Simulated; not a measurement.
# Meshes and cutoff for the phonons of RbCl (Fm-3m)

How do the frequencies of RbCl (Fm-3m) move with q mesh, k mesh and cutoff?

Main program and level: unnamed code; DFT PBE, scalar-relativistic, plane waves, PAW.

This is a report of a sequence of runs, with most program output left out.

The database entry behind the starting cell differs from later determinations by our own check (about 0.5 % short), so it need not match the best structure at ambient conditions.

### 1. The starting structure

It takes space group Fm-3m (No. 225, cubic). Conventional cell: a = 6.698 Å, b = 6.698 Å, c = 6.698 Å, α = 90.00°, β = 90.00°, γ = 90.00°. Rb has 6 Cl at 3.35 Å nearest. Nearest to Cl lie 6 Rb at 3.35 Å. Farther neighbours and most contacts between anions are not listed.

### 2. Relaxing to small forces for the phonons

Phonons need a cell at rest on their own settings, so the relaxation is repeated with tight tolerances on forces and stress, using the mesh and the filling of the phonon run that follows.

File input.yaml:

```yaml
crystal:
  lattice:
    - [0.0, 3.349126005, 3.349126005]
    - [3.349126005, 0.0, 3.349126005]
    - [3.349126005, 3.349126005, 0.0]
  atoms:
    - { symbol: Rb, position: [0.0, 0.0, 0.0] }
    - { symbol: Cl, position: [0.5, 0.5, 0.5] }
kpoints:
  mp_grid: { grid: [8, 8, 8] }
hamiltonian:
  xc: pbe
scf:
  occupations: { method: fixed }
output:
  forces: true
  stress: true
  eigenvalues: true
relax:
  adjacent_minimum: "off"
  f_tol: 0.001
  max_steps: 60
  cell: { stress_tol: 0.01 }
```

On the command line:

```console
$ dft run input.yaml --threads 4 --pin off --max-ram 7168MiB --backend cpu --events-out ev --progress --plain --runs-dir out
```

The job ended after 1.1 s (4 threads of Arm Neoverse V2, shared host; peak memory 0.33 GiB).

Little changed from the start: no atom moved by 0.005 Å and no cell edge by 0.1 %.

Numbers from this step:

```
pressure           : 0.005207 GPa
gap on the k-mesh  : 4.835 eV
volume per atom    : 37.57 Å³
direct gap on mesh : 4.835 eV
```

The forces vanish by symmetry and the pressure is 0.005 GPa, within the tolerances set. The cell now holds 37.57 Å³/atom.

### 3. The dispersion

Stability and thermal properties need the whole zone. Linear response on a 4×4×4 q mesh gives force constants as far as a supercell of that size would, and the tensors from the zone-centre run are typed in so that the long-range dipole term is interpolated apart.

input.yaml, the sections that differ from step 2:

```yaml
output:
  eigenvalues: true
phonons:
  method: dfpt
  qmesh: [4, 4, 4]
  temperatures: { t_max: 1000, t_step: 50 }
  qpath:
    path:
      - [[0.0, 0.0, 0.0], [0.5, 0.0, 0.5], [0.625, 0.25, 0.625]]
      - [[0.375, 0.375, 0.75], [0.0, 0.0, 0.0], [0.5, 0.5, 0.5], [0.5, 0.25, 0.75], [0.5, 0.0, 0.5]]
    npoints: 10
  non_analytic_term:
    high_frequency_dielectric_tensor: [[2.28, 0.0, 0.0], [0.0, 2.28, 0.0], [0.0, 0.0, 2.28]]
    born_effective_charges:
      - { species: Rb, tensor: [[1.1661, 0.0, 0.0], [0.0, 1.1661, 0.0], [0.0, 0.0, 1.1661]] }
      - { species: Cl, tensor: [[-1.1661, 0.0, 0.0], [0.0, -1.1661, 0.0], [0.0, 0.0, -1.1661]] }
    source: "zone-centre run at this cell"
# crystal, kpoints, hamiltonian, scf: as in step 2
# relax: removed
```

Wall time 72 s (4 threads); peak memory 1.1 GiB; 4.6 min of CPU time.

This step gave:

```yaml
sum_rule_residual_before_enforcement: 2.06e-4 eV/Å²
lowest_frequency_on_the_path: 0 cm⁻¹
point_group: m-3m
highest_frequency_on_the_path_or_at_a_solved_wavevector: 161 cm⁻¹
mean_frequency: 84.9 cm⁻¹
debye_temperature_second_moment: 168 K
logarithmic_mean_frequency: 78.6 cm⁻¹
highest_optical_mode_at_the_zone_centre_no_lo_to_term: 101.7 cm⁻¹
lowest_optical_zone_centre_mode: 101.7 cm⁻¹
lowest_mode_on_the_q_mesh_acoustic_modes_at_gamma_apart: 30.57 cm⁻¹
zero_point_energy_per_atom: 15.78 meV
heat_capacity_at_300_k: 24.56 J/(mol atoms K)
vibrational_entropy_at_300_k: 49.48 J/(mol atoms K)
```

Frequencies (cm⁻¹) solved at each irreducible wavevector; negative means imaginary. Frequencies by wavevector, by row:

| q in reciprocal lattice units | star | mode 1 | mode 2 | mode 3 | mode 4 | mode 5 | mode 6 |
| --- | --- | --- | --- | --- | --- | --- | --- |
| 0 0 0 | 1 | 0 | 0 | 0 | 101.7 | 101.7 | 101.7 |
| 0 0 0.25 | 8 | 39.6 | 39.6 | 58.5 | 99.3 | 99.3 | 151.9 |
| 0 0 -0.5 | 4 | 58.5 | 58.5 | 93.9 | 95.1 | 95.1 | 135.3 |
| 0 0.25 0.25 | 6 | 30.6 | 30.6 | 71.2 | 104 | 104 | 135.2 |
| 0 0.25 -0.5 | 24 | 49.9 | 61.3 | 76.7 | 101.3 | 104.9 | 124.2 |
| 0 0.25 -0.25 | 12 | 49.4 | 58.3 | 80.2 | 95 | 107.5 | 131.1 |
| 0 -0.5 -0.5 | 3 | 42.1 | 42.1 | 73.6 | 106 | 106 | 116.1 |
| 0.25 -0.5 -0.25 | 6 | 61.4 | 61.4 | 68.1 | 106.6 | 110.9 | 110.9 |

Interpolated from a 4×4×4 q mesh, with the LO-TO term (at Γ the limit along the path; where Γ stands inside the path, tables give the limit on arrival). Phonon branches along the path, in cm⁻¹:

| point | branch 1 | branch 2 | branch 3 | branch 4 | branch 5 | branch 6 |
| --- | --- | --- | --- | --- | --- | --- |
| Γ | 0 | 0 | 0 | 102 | 102 | 161 |
| halfway | 31 | 31 | 71 | 104 | 104 | 135 |
| X | 42 | 42 | 74 | 106 | 106 | 116 |
| halfway | 45 | 51 | 72 | 105 | 109 | 115 |
| U | 52 | 68 | 68 | 102 | 113 | 114 |
| jump to K | 52 | 68 | 68 | 102 | 113 | 114 |
| halfway | 38 | 51 | 68 | 96 | 106 | 143 |
| Γ | 0 | 0 | 0 | 102 | 102 | 161 |
| halfway | 40 | 40 | 58 | 99 | 99 | 152 |
| L | 58 | 58 | 94 | 95 | 95 | 135 |
| halfway | 58 | 61 | 82 | 99 | 104 | 126 |
| W | 61 | 61 | 68 | 107 | 111 | 111 |
| halfway | 49 | 56 | 71 | 107 | 108 | 114 |
| X | 42 | 42 | 74 | 106 | 106 | 116 |

Symmetry leaves 8 wavevectors to solve. The lowest mode among them, the acoustic zeros apart, lies at q = (0, 0.25, 0.25) and is real, 30.6 cm⁻¹.

### 4. Another q mesh, q mesh 2×2×2

The q mesh is changed to 2×2×2, to see how far the force constants must reach.

Changes to input.yaml since step 3:

```diff
@@ -18,3 +18,3 @@
   method: dfpt
-  qmesh: [4, 4, 4]
+  qmesh: [2, 2, 2]
   temperatures: { t_max: 1000, t_step: 50 }
```

Wall time 13 s (4 threads); peak memory 0.59 GiB; 49 s of CPU time.

Numbers from this step:

```
mean frequency                                        : 84.8 cm⁻¹
Debye temperature (second moment)                     : 167 K
logarithmic mean frequency                            : 78.7 cm⁻¹
lowest mode on the q mesh (acoustic modes at Γ apart) : 42.15 cm⁻¹
zero-point energy per atom                            : 15.77 meV
vibrational entropy at 300 K                          : 49.42 J/(mol atoms K)
```

Frequencies (cm⁻¹) solved at each irreducible wavevector; negative means imaginary. Frequencies by wavevector, by row:

| q in reciprocal lattice units | star | mode 1 | mode 2 | mode 3 | mode 4 | mode 5 | mode 6 |
| --- | --- | --- | --- | --- | --- | --- | --- |
| 0 0 0 | 1 | 0 | 0 | 0 | 101.7 | 101.7 | 101.7 |
| 0 0 -0.5 | 4 | 58.5 | 58.5 | 93.9 | 95.1 | 95.1 | 135.3 |
| 0 -0.5 -0.5 | 3 | 42.1 | 42.1 | 73.6 | 106 | 106 | 116.1 |

Interpolated from a 2×2×2 q mesh, with the LO-TO term (at Γ the limit along the path; where Γ stands inside the path, tables give the limit on arrival). Phonon branches along the path, in cm⁻¹:

| point | branch 1 | branch 2 | branch 3 | branch 4 | branch 5 | branch 6 |
| --- | --- | --- | --- | --- | --- | --- |
| Γ | 0 | 0 | 0 | 102 | 102 | 161 |
| halfway | 34 | 34 | 70 | 106 | 106 | 135 |
| X | 42 | 42 | 74 | 106 | 106 | 116 |
| halfway | 44 | 51 | 72 | 105 | 107 | 116 |
| U | 49 | 67 | 68 | 101 | 111 | 115 |
| jump to K | 49 | 67 | 68 | 101 | 111 | 115 |
| halfway | 41 | 51 | 69 | 93 | 108 | 142 |
| Γ | 0 | 0 | 0 | 102 | 102 | 161 |
| halfway | 41 | 41 | 60 | 99 | 99 | 152 |
| L | 58 | 58 | 94 | 95 | 95 | 135 |
| halfway | 56 | 60 | 83 | 98 | 105 | 124 |
| W | 61 | 61 | 66 | 100 | 112 | 112 |
| halfway | 49 | 54 | 70 | 104 | 108 | 115 |
| X | 42 | 42 | 74 | 106 | 106 | 116 |

The mean frequency is 84.8 cm⁻¹, -0.1 cm⁻¹ against the base run.

On this path the spectrum ends at 161 cm⁻¹ (at Γ). No branch goes imaginary on this path.

### 5. Another q mesh, k-mesh 9×9×9, q mesh 3×3×3

The q mesh is changed to 3×3×3, to see how far the force constants must reach; the k mesh is 9×9×9, against 8×8×8 in the base run, so that the q mesh divides it.

Changes to input.yaml since step 4:

```diff
@@ -9,3 +9,3 @@
 kpoints:
-  mp_grid: { grid: [8, 8, 8] }
+  mp_grid: { grid: [9, 9, 9] }
 hamiltonian:
@@ -18,3 +18,3 @@
   method: dfpt
-  qmesh: [2, 2, 2]
+  qmesh: [3, 3, 3]
   temperatures: { t_max: 1000, t_step: 50 }
```

Run time: 44 s. Hardware: 4 threads; peak memory 0.97 GiB.

The mean frequency is 84.8 cm⁻¹, -0.1 cm⁻¹ against the base run, whose k mesh differs too.

### 6. Another q mesh, k-mesh 12×12×12, q mesh 6×6×6

The q mesh is changed to 6×6×6, to see how far the force constants must reach; the k mesh is 12×12×12, against 8×8×8 in the base run, so that the q mesh divides it.

Changes to input.yaml since step 5:

```diff
@@ -9,3 +9,3 @@
 kpoints:
-  mp_grid: { grid: [9, 9, 9] }
+  mp_grid: { grid: [12, 12, 12] }
 hamiltonian:
@@ -18,3 +18,3 @@
   method: dfpt
-  qmesh: [3, 3, 3]
+  qmesh: [6, 6, 6]
   temperatures: { t_max: 1000, t_step: 50 }
```

It took 12 min on 4 threads; peak memory 2.9 GiB; 46 min of CPU time.

Frequencies (cm⁻¹) solved at each irreducible wavevector; negative means imaginary. Frequencies by wavevector, by row:

| q in reciprocal lattice units | star | mode 1 | mode 2 | mode 3 | mode 4 | mode 5 | mode 6 |
| --- | --- | --- | --- | --- | --- | --- | --- |
| 0 0 0 | 1 | 0 | 0 | 0 | 101.7 | 101.7 | 101.7 |
| 0 0 0.1667 | 8 | 27.6 | 27.6 | 39.9 | 100.6 | 100.6 | 156.9 |
| 0 0 0.3333 | 8 | 49.4 | 49.4 | 75.3 | 97.5 | 97.5 | 145.4 |
| 0 0 -0.5 | 4 | 58.5 | 58.5 | 93.9 | 95.1 | 95.1 | 135.3 |
| 0 0.1667 0.1667 | 6 | 21.9 | 21.9 | 52.8 | 102.9 | 102.9 | 148.4 |
| 0 0.1667 0.3333 | 24 | 38.3 | 44.5 | 72.4 | 100.6 | 102.3 | 138.8 |
| 0 0.1667 -0.5 | 24 | 54 | 61.3 | 83.9 | 98.5 | 100.8 | 130.2 |
| 0 0.1667 -0.3333 | 24 | 52.1 | 58.4 | 83.1 | 95 | 103.9 | 133.2 |
| 0 0.1667 -0.1667 | 12 | 33.4 | 46.6 | 62.9 | 97 | 104.3 | 146.6 |
| 0 0.3333 0.3333 | 6 | 37 | 37 | 79.6 | 105 | 105 | 122.7 |
| 0 0.3333 -0.5 | 24 | 46 | 54.7 | 74.2 | 103.8 | 107.6 | 118.3 |
| 0 0.3333 -0.3333 | 12 | 55.9 | 62.5 | 77.3 | 98.8 | 111.3 | 118.1 |
| 0 -0.5 -0.5 | 3 | 42.1 | 42.1 | 73.6 | 106 | 106 | 116.1 |
| 0.1667 0.3333 -0.5 | 24 | 47.7 | 56.5 | 77.3 | 100 | 107.1 | 125.7 |
| 0.1667 0.3333 -0.3333 | 24 | 58.4 | 61.1 | 76.5 | 101.1 | 107.7 | 119.7 |
| 0.1667 -0.5 -0.3333 | 12 | 53.1 | 62 | 68.1 | 107 | 108.4 | 113.5 |

The mean frequency is 84.8 cm⁻¹, -0.1 cm⁻¹ against the base run, whose k mesh differs too.

### 7. The series together

Times are for 4 threads of Arm Neoverse V2, shared host. The runs compared:

| no. | q mesh | k-mesh | mean frequency (cm⁻¹) | zero-point energy per atom (meV) | lowest frequency on the path (cm⁻¹) | time | memory (GiB) |
| --- | --- | --- | --- | --- | --- | --- | --- |
| 1 | 2×2×2 | 8×8×8 | 84.8 | 15.77 | 0 | 13 s | 0.59 |
| 2 | 3×3×3 | 9×9×9 | 84.8 | 15.77 | 0 | 44 s | 0.97 |
| 3 | 6×6×6 | 12×12×12 | 84.8 | 15.78 | 0 | 12 min | 2.9 |

The runs together. The phonon density of states by wavenumber; read off at these points; values in 1/cm⁻¹/cell:

| wavenumber (cm⁻¹) | 2×2×2, 8×8×8 | 3×3×3, 9×9×9 | 6×6×6, 12×12×12 |
| --- | --- | --- | --- |
| 1.0 | 1.0e-5 | 1.0e-5 | 1.0e-5 |
| 7.0 | 2.5e-4 | 5.6e-4 | 3.2e-4 |
| 13.0 | 0.00149 | 0.00277 | 0.00186 |
| 17.0 | 0.00248 | 0.00453 | 0.00358 |
| 23.0 | 0.0053 | 0.00807 | 0.00703 |
| 29.0 | 0.00971 | 0.0131 | 0.0125 |
| 35.0 | 0.0175 | 0.0205 | 0.0212 |
| 39.0 | 0.0275 | 0.0284 | 0.0301 |
| 45.0 | 0.0609 | 0.0522 | 0.0537 |
| 51.0 | 0.0773 | 0.0667 | 0.0676 |
| 55.0 | 0.121 | 0.0878 | 0.0882 |
| 57.0 | 0.107 | 0.128 | 0.124 |
| 61.0 | 0.0811 | 0.094 | 0.0870 |
| 67.0 | 0.0129 | 0.0121 | 0.00968 |
| 73.0 | 0.0504 | 0.0457 | 0.0505 |
| 77.0 | 0.0859 | 0.0813 | 0.0851 |
| 79.0 | 0.0552 | 0.0575 | 0.0590 |
| 83.0 | 0.0245 | 0.0290 | 0.0273 |
| 89.0 | 0.00936 | 0.00944 | 0.00939 |
| 95.0 | 0.0854 | 0.0533 | 0.0449 |
| 101.0 | 0.127 | 0.143 | 0.154 |
| 105.0 | 0.125 | 0.170 | 0.163 |
| 107.0 | 0.129 | 0.106 | 0.102 |
| 111.0 | 0.0602 | 0.0329 | 0.0301 |
| 115.0 | 0.0523 | 0.0462 | 0.0385 |
| 117.0 | 0.0515 | 0.0349 | 0.0406 |
| 123.0 | 0.0300 | 0.0303 | 0.0318 |
| 127.0 | 0.0276 | 0.0289 | 0.0302 |
| 133.0 | 0.0263 | 0.0275 | 0.0289 |
| 139.0 | 0.0171 | 0.0187 | 0.0182 |
| 145.0 | 0.0122 | 0.0129 | 0.0126 |
| 149.0 | 0.00988 | 0.0103 | 0.01 |
| 155.0 | 0.00624 | 0.00661 | 0.00655 |
| 161.0 | 1.4e-4 | 2.7e-4 | 2.8e-4 |

The runs together, line C_V. The C_V by temperature; values in J/mol-atom/K:

| temperature (K) | 2×2×2, 8×8×8 | 3×3×3, 9×9×9 | 6×6×6, 12×12×12 |
| --- | --- | --- | --- |
| 0 | 0 | 0 | 0 |
| 50 | 15.6 | 15.5 | 15.5 |
| 100 | 21.8 | 21.8 | 21.8 |
| 150 | 23.5 | 23.5 | 23.5 |
| 200 | 24.1 | 24.1 | 24.1 |
| 250 | 24.4 | 24.4 | 24.4 |
| 300 | 24.6 | 24.6 | 24.6 |
| 350 | 24.7 | 24.7 | 24.7 |
| 400 | 24.7 | 24.7 | 24.7 |
| 450 | 24.8 | 24.8 | 24.8 |
| 500 | 24.8 | 24.8 | 24.8 |
| 550 | 24.8 | 24.8 | 24.8 |
| 600 | 24.8 | 24.8 | 24.8 |
| 650 | 24.9 | 24.9 | 24.9 |
| 700 | 24.9 | 24.9 | 24.9 |
| 750 | 24.9 | 24.9 | 24.9 |
| 800 | 24.9 | 24.9 | 24.9 |
| 850 | 24.9 | 24.9 | 24.9 |
| 900 | 24.9 | 24.9 | 24.9 |
| 950 | 24.9 | 24.9 | 24.9 |
| 1000 | 24.9 | 24.9 | 24.9 |

### 8. Another k mesh, k-mesh 2×2×2, q mesh 2×2×2

The k mesh is changed to 2×2×2 on a small fixed q mesh, to find the coarsest that serves.

input.yaml, the sections that differ from step 6:

```yaml
kpoints:
  mp_grid: { grid: [2, 2, 2] }
phonons:
  method: dfpt
  dielectric: true
  rigid_motions: translations
  qmesh: [2, 2, 2]
  temperatures: { t_max: 1000, t_step: 50 }
  qpath:
    path:
      - [[0.0, 0.0, 0.0], [0.5, 0.0, 0.5], [0.625, 0.25, 0.625]]
      - [[0.375, 0.375, 0.75], [0.0, 0.0, 0.0], [0.5, 0.5, 0.5], [0.5, 0.25, 0.75], [0.5, 0.0, 0.5]]
    npoints: 10
# crystal, hamiltonian, scf, output: as in step 6
```

The job ended after 4.9 s (4 threads; peak memory 0.41 GiB).

The run finished; it serves as a test, and its numbers are not taken as the result.

### 9. Another k mesh, k-mesh 4×4×4, q mesh 2×2×2

The k mesh is changed to 4×4×4 on a small fixed q mesh, to find the coarsest that serves.

Changes to input.yaml since step 8:

```diff
@@ -9,3 +9,3 @@
 kpoints:
-  mp_grid: { grid: [2, 2, 2] }
+  mp_grid: { grid: [4, 4, 4] }
 hamiltonian:
```

Wall time 6.9 s (4 threads); peak memory 0.45 GiB; 24 s of CPU time.

The run finished; it serves as a test, and its numbers are not taken as the result.

### 10. Another k mesh, k-mesh 6×6×6, q mesh 2×2×2

The k mesh is changed to 6×6×6 on a small fixed q mesh, to find the coarsest that serves.

Changes to input.yaml since step 9:

```diff
@@ -9,3 +9,3 @@
 kpoints:
-  mp_grid: { grid: [4, 4, 4] }
+  mp_grid: { grid: [6, 6, 6] }
 hamiltonian:
```

Elapsed: 8.2 s, on 4 threads; peak memory 0.48 GiB; 30 s of CPU time.

Frequencies (cm⁻¹) solved at each irreducible wavevector; negative means imaginary. Frequencies by wavevector, by row:

| q in reciprocal lattice units | star | mode 1 | mode 2 | mode 3 | mode 4 | mode 5 | mode 6 |
| --- | --- | --- | --- | --- | --- | --- | --- |
| 0 0 0 | 1 | 0 | 0 | 0 | 101.7 | 101.7 | 101.7 |
| 0 0 -0.5 | 4 | 58.5 | 58.5 | 93.9 | 95.1 | 95.1 | 135.3 |
| 0 -0.5 -0.5 | 3 | 42.1 | 42.1 | 73.6 | 106 | 106 | 116.1 |

The highest optical mode at the zone centre (no LO-TO term) is 101.7 cm⁻¹, +0.0 cm⁻¹ against the base run.

### 11. Another k mesh, q mesh 2×2×2

The k mesh is changed to 8×8×8 on a small fixed q mesh, to find the coarsest that serves.

Changes to input.yaml since step 10:

```diff
@@ -9,3 +9,3 @@
 kpoints:
-  mp_grid: { grid: [6, 6, 6] }
+  mp_grid: { grid: [8, 8, 8] }
 hamiltonian:
```

Elapsed: 15 s, on 4 threads; peak memory 0.61 GiB; 57 s of CPU time.

Frequencies (cm⁻¹) solved at each irreducible wavevector; negative means imaginary. Frequencies by wavevector, by row:

| q in reciprocal lattice units | star | mode 1 | mode 2 | mode 3 | mode 4 | mode 5 | mode 6 |
| --- | --- | --- | --- | --- | --- | --- | --- |
| 0 0 0 | 1 | 0 | 0 | 0 | 101.7 | 101.7 | 101.7 |
| 0 0 -0.5 | 4 | 58.5 | 58.5 | 93.9 | 95.1 | 95.1 | 135.3 |
| 0 -0.5 -0.5 | 3 | 42.1 | 42.1 | 73.6 | 106 | 106 | 116.1 |

The highest optical mode at the zone centre (no LO-TO term) is 101.7 cm⁻¹, +0.0 cm⁻¹ against the base run.

### 12. Another k mesh, k-mesh 12×12×12, q mesh 2×2×2

The k mesh is changed to 12×12×12 on a small fixed q mesh, to find the coarsest that serves.

Changes to input.yaml since step 11:

```diff
@@ -9,3 +9,3 @@
 kpoints:
-  mp_grid: { grid: [8, 8, 8] }
+  mp_grid: { grid: [12, 12, 12] }
 hamiltonian:
```

It took 41 s on 4 threads; peak memory 1.1 GiB.

The highest optical mode at the zone centre (no LO-TO term) is 101.7 cm⁻¹, +0.0 cm⁻¹ against the base run.

### 13. The series together

Times are for 4 threads of Arm Neoverse V2, shared host. The series side by side:

| no. | k-mesh | lowest mode on the q mesh (acoustic modes at Γ apart) (cm⁻¹) | highest frequency on the path or at a solved wavevector (cm⁻¹) | time | memory (GiB) |
| --- | --- | --- | --- | --- | --- |
| 1 | 6×6×6 | 42.15 | 161 | 8.2 s | 0.48 |
| 2 | 8×8×8 | 42.15 | 161 | 15 s | 0.61 |
| 3 | 12×12×12 | 42.15 | 161 | 41 s | 1.1 |

(Continued in part 2 of 2.)

[Logs are printed without paths, hosts, clocks, repeated set-up lines and the standing remarks that a program may print on its own settings, such as how far it seeks lower states.]

[Hosts, paths, dates, database ids (printed as entryN), source tags and the programs' standing remarks are cut or masked in the printed files.]
